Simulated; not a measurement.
## Charge state 0 of V_C in K2PdC2 (P-3m1)

One charge state (0) of a vacancy in K2PdC2 (P-3m1), run in a cell of 60 host atoms with 1 C taken out.

Main program and level: unnamed code; plane-wave PAW DFT, PBEsol; relaxation and single points of a defect supercell.

## 1. The starting structure

The cell holds 59 atoms: 24 K, 12 Pd and 23 C. Cell: a = 10.174 Å, b = 15.261 Å, c = 10.454 Å, α = 90.0°, β = 90.0°, γ = 120.0°. It derives from K2PdC2 (space group P-3m1). Nearest the centre at fractional (0.500, 0.667, 0.311): C54 at 1.27 Å, Pd57 at 1.98 Å, K21 at 2.98 Å, K11 at 2.98 Å, K51 at 2.98 Å, Pd53 at 3.25 Å, K42 at 3.44 Å, K52 at 3.44 Å.

As a file:

```xyz
59
Lattice="10.1739 0.0000 0.0000 -7.6304 13.2163 0.0000 0.0000 0.0000 10.4545" Properties=species:S:1:pos:R:3 pbc="T T T"
K     2.5435    1.4685    3.7628
K     0.0000    2.9369    1.4645
Pd    0.0000    0.0000    0.0000
C     0.0000    0.0000    3.2486
C     0.0000    0.0000    1.9786
K     2.5435    1.4685    8.9900
K     0.0000    2.9369    6.6917
Pd    0.0000    0.0000    5.2272
C     0.0000    0.0000    8.4759
C     0.0000    0.0000    7.2059
K     0.0000    5.8739    3.7628
K    -2.5435    7.3424    1.4645
Pd   -2.5435    4.4054    0.0000
C    -2.5435    4.4054    3.2486
C    -2.5435    4.4054    1.9786
K     0.0000    5.8739    8.9900
K    -2.5435    7.3424    6.6917
Pd   -2.5435    4.4054    5.2272
C    -2.5435    4.4054    8.4759
C    -2.5435    4.4054    7.2059
K    -2.5435   10.2793    3.7628
K    -5.0869   11.7478    1.4645
Pd   -5.0869    8.8108    0.0000
C    -5.0869    8.8108    3.2486
C    -5.0869    8.8108    1.9786
K    -2.5435   10.2793    8.9900
K    -5.0869   11.7478    6.6917
Pd   -5.0869    8.8108    5.2272
C    -5.0869    8.8108    8.4759
C    -5.0869    8.8108    7.2059
K     7.6304    1.4685    3.7628
K     5.0869    2.9369    1.4645
Pd    5.0869    0.0000    0.0000
C     5.0869    0.0000    3.2486
C     5.0869    0.0000    1.9786
K     7.6304    1.4685    8.9900
K     5.0869    2.9369    6.6917
Pd    5.0869    0.0000    5.2272
C     5.0869    0.0000    8.4759
C     5.0869    0.0000    7.2059
K     5.0869    5.8739    3.7628
K     2.5435    7.3424    1.4645
Pd    2.5435    4.4054    0.0000
C     2.5435    4.4054    3.2486
C     2.5435    4.4054    1.9786
K     5.0869    5.8739    8.9900
K     2.5435    7.3424    6.6917
Pd    2.5435    4.4054    5.2272
C     2.5435    4.4054    8.4759
C     2.5435    4.4054    7.2059
K     2.5435   10.2793    3.7628
K     0.0000   11.7478    1.4645
Pd    0.0000    8.8108    0.0000
C     0.0000    8.8108    1.9786
K     2.5435   10.2793    8.9900
K     0.0000   11.7478    6.6917
Pd    0.0000    8.8108    5.2272
C     0.0000    8.8108    8.4759
C     0.0000    8.8108    7.2059
```

Known beforehand: the electronic dielectric constant, (3.61, 3.61, 9.37), and the static one, (6.18, 6.18, 20.91), computed on the host (DFPT, PBEsol).

The cell's shortest repeat is 10.2 Å.

## 2. Relaxing the atoms, PBEsol

The atoms start from small random displacements. Forces are taken at one point at (¼, ¼, ¼).

Contents of q0.relax/input.yaml:

```yaml
crystal:
  lattice:
    - [5.08693796, -3.0e-08, 0.0]
    - [-2.54346896, 4.40541752, 0.0]
    - [0.0, 0.0, 5.22724603]
  atoms:
    - { symbol: K, position: [0.66666667, 0.33333333, 0.71983697] }
    - { symbol: K, position: [0.33333333, 0.66666667, 0.28016303] }
    - { symbol: Pd, position: [0.0, 0.0, 0.0] }
    - { symbol: C, position: [0.0, 0.0, 0.62147987] }
    - { symbol: C, position: [0.0, 0.0, 0.37852013] }
  supercell: [2, 3, 2]
  defects: [{ vacancy: 53 }]
basis:
  ecutwfc: 420
  xc_grid: 2
hamiltonian:
  xc: pbesol
kpoints:
  mp_grid: { grid: [1, 1, 1], shift: [0.25, 0.25, 0.25] }
scf:
  occupations: { method: fixed }
  max_iter: 100
output:
  forces: true
  charged_corrections: { epsilon: [3.61, 3.61, 9.37], static_epsilon: [6.18, 6.18, 20.91] }
relax:
  f_tol: 0.02
  max_steps: 80
  random_displacement: { seed: 362 }
checkpoint:
  write: "../q0.relax.run"
  compress: false
  write_wavefunctions: true
  write_every: 100000
```

Launch:

```
$ dft run input.yaml --threads 4 --pin off --max-ram 6594MiB --backend cpu --events-out ev --progress --plain --runs-dir out
```

Numbers of over 12 decimals in the logs are rounded to 6 here.

Output:

```text
[... repeated set-up lines and file paths are left out, and long positions are rounded to six places ...]
Engine: dft, aarch64-unknown-linux-gnu
Pseudopotentials: kind: paw
Pseudopotential: K, paw, valence charge 9, recommended cutoff 420 eV (normal), K.paw
Pseudopotential: Pd, paw, valence charge 18, recommended cutoff 420 eV (normal), Pd.paw
Pseudopotential: C, paw, valence charge 4, recommended cutoff 420 eV (normal), C.paw
Functional definition: PBEsol
  exchange = pbesol_x
  correlation = pbesol_c
Crystal: 59 atoms, lattice volume = 1405.716 Å³
Basis set: ecut = 420 eV, 27449 PW (Γ), exchange–correlation on 144×216×144 points (8 copies of the dense FFT grid, shifted against one another)
Bands: 321, of which v1, the nominal top of the filled ones, is band 262 counted from 1 (261 counted from 0)
Symmetry: 1 space group operations
k-points: 1
Non-local potential: K, projectors of the file, l = 0: 3, l = 1: 2, l = 2: 2
Non-local potential: Pd, projectors of the file, l = 0: 2, l = 1: 2, l = 2: 2, l = 3: 1
Non-local potential: C, projectors of the file, l = 0: 2, l = 1: 2, l = 2: 1
PAW form: soft (Blöchl's): semilocal exchange-correlation on the pseudo side does not see the compensation charge
PAW frozen core: K, regenerated for the run's functional, and the local potential with it (the file was generated under x = pbe(κ = 0.804, μ = 0.219515), c = pbe(β = 0.066725))
PAW frozen core: Pd, regenerated for the run's functional, and the local potential with it (the file was generated under x = pbe(κ = 0.804, μ = 0.219515), c = pbe(β = 0.066725))
PAW frozen core: C, regenerated for the run's functional, and the local potential with it (the file was generated under x = pbe(κ = 0.804, μ = 0.219515), c = pbe(β = 0.066725))
PAW one-centre angular grid: K, 110 points (default); XC on 64 Gauss nodes
PAW one-centre angular grid: Pd, 590 points (default); XC on 64 Gauss nodes
PAW one-centre angular grid: C, 110 points (default); XC on 64 Gauss nodes
Initial density: superposition of atomic densities (neutral atoms: chi_scale 0, normalization atom), corrected by the library's trained network
Initial wavefunctions: pseudopotential atomic-orbital guess
Functional: x = pbesol(κ = 0.804, μ = 0.123457), c = pbesol(β = 0.046)
SCF iter   1: F=—  HF=-124927.715383 eV  |F-HF|=—  |Δ(HF+E_count)|=         —  Δρ=9.63e-3  dr2=1.53e0  ethr=1.77e-3  ⟨swp⟩=4.0  Hψ=1049  notcnv=0  defer=54
preconditioner: auto → Resta (q_TF=auto, 2.315 Å⁻¹)  ε∞=4.0  [insulator: Δε(μ)=0.050 eV  Ē_g=11.164 eV  n_scr=300 (ndim 8)  ℏωp=19.3 eV  f_vac=0.143  ε∞_Penn≈4.0]
SCF iter   2: F=—  HF=-124927.593960 eV  |F-HF|=—  |Δ(HF+E_count)|=   1.21e-1  Δρ=1.18e-2  dr2=1.25e0  ethr=2.91e-4  ⟨swp⟩=3.0  Hψ=460  notcnv=0  defer=57
SCF iter   3: F=—  HF=-124927.458571 eV  |F-HF|=—  |Δ(HF+E_count)|=   1.35e-1  Δρ=7.00e-3  dr2=4.53e-1  ethr=2.38e-4  ⟨swp⟩=2.0  Hψ=375  notcnv=0  defer=56
SCF iter   4: F=—  HF=-124927.461491 eV  |F-HF|=—  |Δ(HF+E_count)|=   2.92e-3  Δρ=9.09e-3  dr2=7.24e-1  ethr=8.65e-5  ⟨swp⟩=2.0  Hψ=351  notcnv=0  defer=54
SCF iter   5: F=—  HF=-124927.438005 eV  |F-HF|=—  |Δ(HF+E_count)|=   2.35e-2  Δρ=7.23e-3  dr2=4.58e-1  ethr=8.65e-5  ⟨swp⟩=1.0  Hψ=267  notcnv=0  defer=54
SCF iter   6: F=—  HF=-124927.446995 eV  |F-HF|=—  |Δ(HF+E_count)|=   8.99e-3  Δρ=6.91e-3  dr2=4.15e-1  ethr=8.65e-5  ⟨swp⟩=1.0  Hψ=267  notcnv=0  defer=54
SCF iter   7: F=—  HF=-124927.442590 eV  |F-HF|=—  |Δ(HF+E_count)|=   4.40e-3  Δρ=7.23e-3  dr2=4.52e-1  ethr=7.92e-5  ⟨swp⟩=1.0  Hψ=267  notcnv=0  defer=54
SCF iter   8: F=—  HF=-124927.451145 eV  |F-HF|=—  |Δ(HF+E_count)|=   8.55e-3  Δρ=6.86e-3  dr2=4.08e-1  ethr=7.92e-5  ⟨swp⟩=1.0  Hψ=267  notcnv=0  defer=54
SCF iter   9: F=—  HF=-124927.439251 eV  |F-HF|=—  |Δ(HF+E_count)|=   1.19e-2  Δρ=6.43e-3  dr2=3.63e-1  ethr=7.79e-5  ⟨swp⟩=1.0  Hψ=267  notcnv=0  defer=54
SCF iter  10: F=—  HF=-124927.448369 eV  |F-HF|=—  |Δ(HF+E_count)|=   9.12e-3  Δρ=8.80e-3  dr2=6.73e-1  ethr=6.93e-5  ⟨swp⟩=1.0  Hψ=267  notcnv=0  defer=54
SCF iter  11: F=—  HF=-124927.440576 eV  |F-HF|=—  |Δ(HF+E_count)|=   7.79e-3  Δρ=8.44e-3  dr2=6.23e-1  ethr=6.93e-5  ⟨swp⟩=1.0  Hψ=267  notcnv=0  defer=54
SCF iter  12: F=—  HF=-124927.445259 eV  |F-HF|=—  |Δ(HF+E_count)|=   4.68e-3  Δρ=6.70e-3  dr2=3.92e-1  ethr=6.93e-5  ⟨swp⟩=1.0  Hψ=267  notcnv=0  defer=54
SCF iter  13: F=—  HF=-124927.442877 eV  |F-HF|=—  |Δ(HF+E_count)|=   2.38e-3  Δρ=6.66e-3  dr2=3.88e-1  ethr=6.93e-5  ⟨swp⟩=1.0  Hψ=267  notcnv=0  defer=54
SCF iter  14: F=—  HF=-124927.440927 eV  |F-HF|=—  |Δ(HF+E_count)|=   1.95e-3  Δρ=6.56e-3  dr2=3.78e-1  ethr=6.93e-5  ⟨swp⟩=1.0  Hψ=267  notcnv=0  defer=54
SCF iter  15: F=—  HF=-124927.439997 eV  |F-HF|=—  |Δ(HF+E_count)|=   9.30e-4  Δρ=6.45e-3  dr2=3.65e-1  ethr=6.93e-5  ⟨swp⟩=1.0  Hψ=267  notcnv=0  defer=54
SCF iter  16: F=—  HF=-124927.438287 eV  |F-HF|=—  |Δ(HF+E_count)|=   1.71e-3  Δρ=4.59e-3  dr2=1.85e-1  ethr=6.93e-5  ⟨swp⟩=1.0  Hψ=267  notcnv=0  defer=54
SCF iter  17: F=—  HF=-124927.439219 eV  |F-HF|=—  |Δ(HF+E_count)|=   9.31e-4  Δρ=8.07e-3  dr2=5.70e-1  ethr=3.54e-5  ⟨swp⟩=1.0  Hψ=267  notcnv=0  defer=54  recentre
SCF iter  18: F=—  HF=-124927.438346 eV  |F-HF|=—  |Δ(HF+E_count)|=   8.73e-4  Δρ=6.24e-3  dr2=3.41e-1  ethr=3.54e-5  ⟨swp⟩=1.0  Hψ=267  notcnv=0  defer=54
SCF iter  19: F=—  HF=-124927.438551 eV  |F-HF|=—  |Δ(HF+E_count)|=   2.05e-4  Δρ=5.70e-3  dr2=2.86e-1  ethr=3.54e-5  ⟨swp⟩=1.0  Hψ=267  notcnv=0  defer=54
SCF iter  20: F=—  HF=-124927.440319 eV  |F-HF|=—  |Δ(HF+E_count)|=   1.77e-3  Δρ=8.43e-3  dr2=6.22e-1  ethr=3.54e-5  ⟨swp⟩=1.0  Hψ=267  notcnv=0  defer=54
SCF iter  21: F=—  HF=-124927.438234 eV  |F-HF|=—  |Δ(HF+E_count)|=   2.08e-3  Δρ=5.35e-3  dr2=2.50e-1  ethr=3.54e-5  ⟨swp⟩=1.0  Hψ=267  notcnv=0  defer=54
SCF iter  22: F=—  HF=-124927.438055 eV  |F-HF|=—  |Δ(HF+E_count)|=   1.79e-4  Δρ=7.49e-4  dr2=4.87e-3  ethr=3.54e-5  ⟨swp⟩=1.0  Hψ=267  notcnv=0  defer=54
SCF iter  23: F=—  HF=-124927.439047 eV  |F-HF|=—  |Δ(HF+E_count)|=   9.92e-4  Δρ=1.60e-4  dr2=2.64e-4  ethr=9.29e-7  ⟨swp⟩=1.0  Hψ=267  notcnv=0  defer=54
SCF iter  24: F=—  HF=-124927.439073 eV  |F-HF|=—  |Δ(HF+E_count)|=   2.58e-5  Δρ=2.41e-3  dr2=5.03e-2  ethr=5.04e-8  ⟨swp⟩=1.0  Hψ=267  notcnv=0  defer=54
SCF iter  25: F=—  HF=-124927.439216 eV  |F-HF|=—  |Δ(HF+E_count)|=   1.43e-4  Δρ=5.34e-3  dr2=2.49e-1  ethr=5.04e-8  ⟨swp⟩=1.0  Hψ=267  notcnv=0  defer=54  recentre
SCF iter  26: F=—  HF=-124927.439221 eV  |F-HF|=—  |Δ(HF+E_count)|=   4.80e-6  Δρ=5.51e-3  dr2=2.65e-1  ethr=5.04e-8  ⟨swp⟩=1.0  Hψ=267  notcnv=0  defer=54
[...]
SCF iter  42: F=-124927.439000 eV  HF=-124927.439002 eV  |F-HF|=2.05e-6  |Δ(HF+E_count)|=   7.10e-8  Δρ=2.25e-5  dr2=4.37e-6  ethr=1.91e-9  ⟨swp⟩=1.0  Hψ=592  notcnv=0
SCF 1 converged in 42 iterations: F = -124927.439000 eV  dr2 = 4.37e-6
  greatest PAW one-centre occupation: 0.999 electrons in one spin orbital (limit 2), on the Pd atom at site 56 (counted from 0), in its partial waves of l = 0
relax step   1: F+E_penalty+E_count = -124927.43899956 eV  Δ(F+E_penalty+E_count) = +0.000e0 eV  max|allowed force component| = 1.239e1 eV/Å  Δτ_max = 0.0000 Å  (42 SCF iters, dr2 threshold 1.00e-5 eV, accepted)
[... the SCF cycles and remarks between the steps are left out from here to the last step ...]
relax step   2: F+E_penalty+E_count = -124930.29657549 eV  Δ(F+E_penalty+E_count) = -2.858e0 eV  max|allowed force component| = 2.411e0 eV/Å  Δτ_max = 0.1187 Å  (20 SCF iters, dr2 threshold 1.00e-4 eV, accepted)
relax step   3: F+E_penalty+E_count = -124930.57946855 eV  Δ(F+E_penalty+E_count) = -2.829e-1 eV  max|allowed force component| = 3.040e-1 eV/Å  Δτ_max = 0.1050 Å  (16 SCF iters, dr2 threshold 1.00e-4 eV, accepted)
relax step   4: F+E_penalty+E_count = -124930.58735489 eV  Δ(F+E_penalty+E_count) = -7.886e-3 eV  max|allowed force component| = 9.820e-2 eV/Å  Δτ_max = 0.0489 Å  (33 SCF iters, dr2 threshold 5.77e-6 eV, accepted)
relax step   5: F+E_penalty+E_count = -124930.58928492 eV  Δ(F+E_penalty+E_count) = -1.930e-3 eV  max|allowed force component| = 5.718e-2 eV/Å  Δτ_max = 0.0418 Å  (29 SCF iters, dr2 threshold 6.03e-7 eV, accepted)
SCF iter   1: F=—  HF=-124930.591423 eV  |F-HF|=—  |Δ(HF+E_count)|=         —  Δρ=1.38e-3  dr2=1.85e-2  ethr=5.62e-5  ⟨swp⟩=5.0  Hψ=573  notcnv=0  defer=57
SCF iter   2: F=—  HF=-124930.607834 eV  |F-HF|=—  |Δ(HF+E_count)|=   1.64e-2  Δρ=7.72e-3  dr2=4.98e-1  ethr=3.52e-6  ⟨swp⟩=2.0  Hψ=601  notcnv=0  defer=56
SCF iter   3: F=—  HF=-124930.592269 eV  |F-HF|=—  |Δ(HF+E_count)|=   1.56e-2  Δρ=7.04e-3  dr2=4.19e-1  ethr=3.52e-6  ⟨swp⟩=2.0  Hψ=375  notcnv=0  defer=54
SCF iter   4: F=—  HF=-124930.590341 eV  |F-HF|=—  |Δ(HF+E_count)|=   1.93e-3  Δρ=5.83e-3  dr2=2.89e-1  ethr=3.52e-6  ⟨swp⟩=1.0  Hψ=267  notcnv=0  defer=54
SCF iter   5: F=—  HF=-124930.593533 eV  |F-HF|=—  |Δ(HF+E_count)|=   3.19e-3  Δρ=6.96e-3  dr2=4.11e-1  ethr=3.52e-6  ⟨swp⟩=1.0  Hψ=267  notcnv=0  defer=54
SCF iter   6: F=—  HF=-124930.589030 eV  |F-HF|=—  |Δ(HF+E_count)|=   4.50e-3  Δρ=2.44e-3  dr2=5.10e-2  ethr=3.52e-6  ⟨swp⟩=1.0  Hψ=267  notcnv=0  defer=54
SCF iter   7: F=—  HF=-124930.588955 eV  |F-HF|=—  |Δ(HF+E_count)|=   7.48e-5  Δρ=2.20e-3  dr2=4.10e-2  ethr=3.52e-6  ⟨swp⟩=1.0  Hψ=267  notcnv=0  defer=54
SCF iter   8: F=—  HF=-124930.589666 eV  |F-HF|=—  |Δ(HF+E_count)|=   7.11e-4  Δρ=4.97e-3  dr2=2.11e-1  ethr=3.52e-6  ⟨swp⟩=1.0  Hψ=267  notcnv=0  defer=54  recentre
SCF iter   9: F=—  HF=-124930.589004 eV  |F-HF|=—  |Δ(HF+E_count)|=   6.62e-4  Δρ=2.86e-3  dr2=6.96e-2  ethr=3.52e-6  ⟨swp⟩=1.0  Hψ=267  notcnv=0  defer=54
SCF iter  10: F=—  HF=-124930.589207 eV  |F-HF|=—  |Δ(HF+E_count)|=   2.03e-4  Δρ=3.82e-3  dr2=1.24e-1  ethr=3.52e-6  ⟨swp⟩=1.0  Hψ=267  notcnv=0  defer=54
SCF iter  11: F=—  HF=-124930.588829 eV  |F-HF|=—  |Δ(HF+E_count)|=   3.78e-4  Δρ=1.64e-4  dr2=2.33e-4  ethr=3.52e-6  ⟨swp⟩=1.0  Hψ=267  notcnv=0  defer=54
SCF iter  12: F=—  HF=-124930.588921 eV  |F-HF|=—  |Δ(HF+E_count)|=   9.25e-5  Δρ=7.19e-5  dr2=4.53e-5  ethr=4.46e-8  ⟨swp⟩=1.0  Hψ=267  notcnv=0  defer=54
SCF iter  13: F=—  HF=-124930.589803 eV  |F-HF|=—  |Δ(HF+E_count)|=   8.81e-4  Δρ=4.24e-4  dr2=1.54e-3  ethr=8.65e-9  ⟨swp⟩=1.0  Hψ=267  notcnv=0  defer=54
SCF iter  14: F=—  HF=-124930.589800 eV  |F-HF|=—  |Δ(HF+E_count)|=   2.41e-6  Δρ=2.34e-4  dr2=4.72e-4  ethr=8.65e-9  ⟨swp⟩=1.0  Hψ=267  notcnv=0  defer=54
SCF iter  15: F=—  HF=-124930.589799 eV  |F-HF|=—  |Δ(HF+E_count)|=   1.02e-6  Δρ=7.97e-5  dr2=5.49e-5  ethr=8.65e-9  ⟨swp⟩=1.0  Hψ=267  notcnv=0  defer=54
SCF iter  16: F=—  HF=-124930.589799 eV  |F-HF|=—  |Δ(HF+E_count)|=   1.24e-7  Δρ=2.78e-5  dr2=6.75e-6  ethr=8.65e-9  ⟨swp⟩=1.0  Hψ=267  notcnv=0  defer=54
SCF iter  17: F=—  HF=-124930.589799 eV  |F-HF|=—  |Δ(HF+E_count)|=   8.61e-9  Δρ=1.19e-5  dr2=1.25e-6  ethr=1.29e-9  ⟨swp⟩=1.0  Hψ=267  notcnv=0  defer=54
SCF iter  18: F=-124930.589799 eV  HF=-124930.589799 eV  |F-HF|=1.31e-10  |Δ(HF+E_count)|=   1.59e-9  Δρ=4.55e-7  dr2=3.01e-9  ethr=1.91e-11  ⟨swp⟩=2.0  Hψ=856  notcnv=0
SCF 6 converged in 18 iterations: F = -124930.589799 eV  dr2 = 3.01e-9
relax step   6: F+E_penalty+E_count = -124930.58979915 eV  Δ(F+E_penalty+E_count) = -5.142e-4 eV  max|allowed force component| = 1.816e-2 eV/Å  Δτ_max = 0.0165 Å  (18 SCF iters, accepted)
NSCF: frozen V_eff on 1 k-points
the band table was solved once a step of the walk had ended and its energy, with any forces and stress, was formed, with the checks that follow a solve (1398 applications of the Hamiltonian). They found nothing against the state; [...]
SCF converged after 18 iterations
Free energy (F): -124930.589799 eV
Harris-Foulkes:  -124930.589799 eV  (|F-HF|=1.31e-10)
Internal energy: -124930.589799 eV  (E = F + TS)
E sigma→0 (E₀):  -124930.589799 eV
Fermi energy:    5.750366 eV
--- Per-component energies (eV) ---
  E_band       = -7019.462588
  E_kinetic    = 14260.331195
  E_local      = -58347.077847  (includes V_loc(G=0)·N_el)
  E_nonlocal   = 3585.902241
  E_hartree    = 23045.993232
  E_xc         = -6288.005841
  E_vxc        = -7792.394211  (∫ρ·V_xc dr)
  E_paw        = -64689.708056  (= ΣΔE_a)
  E_vpaw       = -4818.212812  (= ΣTr[D̂ρ^β])
  E_aug_tail   = 0.002543  (compensation charges beyond the density's cutoff)
  E_ewald      = -36504.732110
  E_core_change = 6.704845  (= ΣΔE_core)
  E_smearing   = -0.000000  (= −TS)
  E_closure    = 0.000000  (closes the sum)
  Σ components = -124930.589799   (vs F -124930.589799, Δ=0.00e0)
--- Forces (eV/Å), atoms counted from 1 ---
  atom   1  K     -0.00034646    -0.00006181    -0.00044972
  atom   2  K     -0.00002323     0.00030801     0.00022645
  [... 8 atoms left out ...]
  atom  11  K      0.00022662    -0.00052391    -0.00059221
  atom  12  K     -0.00251378    -0.00137214    -0.00043848
  [... 8 atoms left out ...]
  atom  21  K      0.00034867    -0.00000543    -0.00125039
  [... 20 atoms left out ...]
  atom  42  K      0.00053057     0.00050496    -0.00038546
  [... 8 atoms left out ...]
  atom  51  K      0.00047843     0.00071737     0.00027364
  atom  52  K     -0.00044785     0.00153313     0.00044440
  atom  53  Pd     0.00398673    -0.00320469    -0.01816140
  atom  54  C     -0.00332266     0.00117555     0.01156788
  [... 2 atoms left out ...]
  atom  57  Pd     0.00302812     0.00058391     0.00973376
  [... 1 atom left out ...]
  atom  59  C     -0.00323608    -0.00383889    -0.00565212
  max |Σ_I F_I| component: 2.61e-5 eV/Å
--- Band table (eV) ---
  k-point 0: bands = ["-78.6401", "-78.1189", "-78.1119", "-78.1098", [... 313 left out ...] "10.7119", "10.7470", "10.7686", "10.7831"]
--- Relaxed structure (6 steps of the walk, 6 accepted, 0 SCFs on fresh bases) ---
  F+E_penalty+E_count = -124930.58979915 eV   max|allowed force component| = 1.816e-2 eV/Å
  atoms:
    - { symbol: K, position: [0.332153, 0.110931, 0.358910] }
    - { symbol: K, position: [0.165758, 0.222079, 0.140276] }
    [... 8 atoms left out ...]
    - { symbol: K, position: [0.336894, 0.450548, 0.351452] }
    - { symbol: K, position: [0.158046, 0.552126, 0.140151] }
    [... 8 atoms left out ...]
    - { symbol: K, position: [0.336807, 0.774188, 0.350222] }
    [... 20 atoms left out ...]
    - { symbol: K, position: [0.669200, 0.552420, 0.140128] }
    [... 8 atoms left out ...]
    - { symbol: K, position: [0.822790, 0.774443, 0.350092] }
    - { symbol: K, position: [0.670226, 0.894671, 0.140130] }
    - { symbol: Pd, position: [0.499321, 0.666749, 0.026332] }
    - { symbol: C, position: [0.499710, 0.667204, 0.211038] }
    [... 2 atoms left out ...]
    - { symbol: Pd, position: [0.498963, 0.666530, 0.501162] }
    [... 1 atom left out ...]
    - { symbol: C, position: [0.499389, 0.666856, 0.694039] }
```

The job ended after 3.4 min (4 threads of Arm Neoverse V2, shared host; peak memory 2.6 GiB).

The steps of the relaxation:

```tsv
step	energy less that of the first step (eV)	largest force component (eV/Å)
1	0.0000	12.3944
2	-2.8576	2.4113
3	-3.1405	0.3040
4	-3.1484	0.0982
5	-3.1503	0.0572
6	-3.1508	0.0182
```

The atoms that moved most (Å, from the sites as typed, ahead of the random displacement, the mean shift of all atoms taken out):

```tsv
atom	dx	dy	dz	length
Pd53	0.002	0.005	0.278	0.278
C54	0.002	0.011	0.230	0.231
K51	-0.073	-0.040	-0.100	0.130
K21	0.072	-0.044	-0.099	0.130
K11	-0.001	0.084	-0.086	0.120
K52	0.001	0.080	0.003	0.080
K42	0.059	-0.038	0.003	0.070
C58	0.001	0.007	0.069	0.069
```

The largest force component ends at 0.0182 eV/Å, within the tolerance of 0.02 eV/Å. The energy fell by 3.15 eV, counted from the randomly displaced start.

The atoms nearest to the centre after the run:

```tsv
atom	distance (Å)
C54	1.042
Pd57	1.991
K51	2.874
K11	2.888
K21	2.889
Pd53	2.973
K42	3.491
K12	3.501
K52	3.502
```

(Continued in part 2 of 2.)

[Logs are printed without paths, hosts, clocks, repeated set-up lines and the standing remarks that a program may print on its own settings, such as how far it seeks lower states.]

[Hosts, paths, dates, database ids (printed as entryN), source tags and the programs' standing remarks are cut or masked in the printed files.]

[A defect's name tells the site on which it was built; relaxed atoms can leave that site.]

[For some hosts the program warned that the k-mesh of the response run may be too coarse for force constants and the static dielectric constant; such warnings are not shown here.]
